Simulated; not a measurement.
# ρ(T) of CaSn (Cmcm) in two numbers

Can the computed ρ(T) of CaSn (Cmcm) be held by the Bloch–Grüneisen form, and does the fit predict a row it has not seen?

The resistivities were computed with an electronic-structure code (DFT PBEsol, scalar-relativistic, plane waves, PAW) from the linearised Boltzmann equation with harmonic phonons, on q 2×2×2, k 6×6×6, scattering 12×12×12; the fit below is done by hand on them.

## (1) What is given

It takes space group Cmcm (No. 63, orthorhombic). Conventional cell: a = 4.727 Å, b = 11.443 Å, c = 4.340 Å, α = 90.00°, β = 90.00°, γ = 90.00°. Around Ca on site c lie 7 Sn at 3.21 to 3.45 Å. Sn on site c has 2 Sn at 2.91 Å and 7 Ca at 3.21 to 3.45 Å as nearest neighbours.

This is the relaxed cell of the run, from steps not shown here.

The mean resistivity of the three axes from 50 to 800 K, with one row held back; the colder rows stay outside the fit and test it at the end:

```csv
T (K),ρ (μΩ cm)
50,3.894
80,9.248
100,12.94
150,21.72
200,?
273,41.15
300,45.14
400,59.33
500,72.84
600,85.88
800,111.2
```

## (2) Model and fit

Bloch and Grüneisen's form is ρ(T) = A (T/Θ)⁵ J₅(Θ/T), with J₅(z) the integral of x⁵/((eˣ − 1)(1 − e⁻ˣ)) from 0 to z. It goes as T⁵ far below Θ and as A T/(4Θ) far above. For a trial Θ the best A is the geometric mean of ρ/[(T/Θ)⁵ J₅] over the rows, and the scatter of that ratio measures the fit:

```csv
Θ (K),A (μΩ cm),scatter (%)
106,58.68,12.3
142,81.32,7.4
160,93.49,4.8
178,106.3,3.4
196,119.9,4.9
222,140.9,9.6
268,182.8,19.7
```

The scatter is least at Θ = 178 K, with A = 106.3 μΩ cm (3.4 % r.m.s.).

```csv
T (K),computed,fit
50,3.894,3.976
80,9.248,9.186
100,12.94,12.59
150,21.72,20.73
273,41.15,39.82
300,45.14,43.93
400,59.33,59.07
500,72.84,74.14
600,85.88,89.15
800,111.2,119.1
```

## (3) The row held back

At T = 200 K, Θ/T = 0.890, J₅ = 0.1502 and (T/Θ)⁵ = 1.791, so the fit gives 28.59 μΩ cm. The computed value is 29.92 μΩ cm: the fit is off by -4.44 %. Outside its range, at 20 K, it gives 0.209 against 0.304 μΩ cm computed, 0.69 times that; at that temperature the run's own test moves by 8 % between meshes in the component that moves most. Among the rows used, the largest miss is +7.2 %, at 800 K.

## (4) What the two numbers mean

Θ = 178 K is 1.38 times ħω_log/k_B (129 K) and 0.67 of the highest phonon frequency (264 K). The high-temperature slope of the fit, A/(4Θ), is 0.149 μΩ cm/K. The same slope from the run's transport coupling and plasma energy, 2π k_B λ_tr/(ħ ε₀ ω_p²) with λ_tr = 0.365, 0.365, 0.359 (xx, yy, zz) and ħω_p = 3.14, 2.52, 3.51 (xx, yy, zz) eV, is 0.166 μΩ cm/K in the mean of the axes, +11.1 % from it. For comparison, the computed rows rise by 0.126 μΩ cm/K between the two hottest.

## (5) Summary of results

```yaml
theta: 178 K
a: 106.3 μΩ cm
scatter_of_the_fit: 3.4 %
held_back_row_at_200_k_fit_against_computed: 28.59 against 29.92 μΩ cm
```

Two numbers, Θ = 178 K and A = 106 μΩ cm, hold the computed ρ(T) from 50 to 800 K within 3.42 % r.m.s. and predict the held-back row within 4.44 %. At 20 K, outside the rows fitted, it gives 0.69 times the computed value. The misses are not random: the largest is +7.2 %, at 800 K. By the run's own test the resistivity at 300 K moves by 10 % between its two finest scattering meshes, in the component that moves most. The mean hides an anisotropy: at 300 K the components are 40.0, 63.6, 31.8 (xx, yy, zz) μΩ cm. The relaxed volume lies -3.6 % from the database entry, whose temperature is not recorded here; volume shifts the phonons and ρ. The fit describes the calculation: impurities, thermal expansion, changes of phase and anharmonicity are in neither.

Run time: 9.3 min on 8 threads of Arm Neoverse V1, shared host (DFPT phonons and electron-phonon coupling, PBEsol, CaSn, 4 atoms, k-mesh 6×6×6, cutoff 420 eV, q-mesh 2×2×2, dense mesh 12×12×12).

[Logs are printed without paths, hosts, clocks, repeated set-up lines and the standing remarks that a program may print on its own settings, such as how far it seeks lower states.]

[Hosts, paths, dates, database ids (printed as entryN), source tags and the programs' standing remarks are cut or masked in the printed files.]
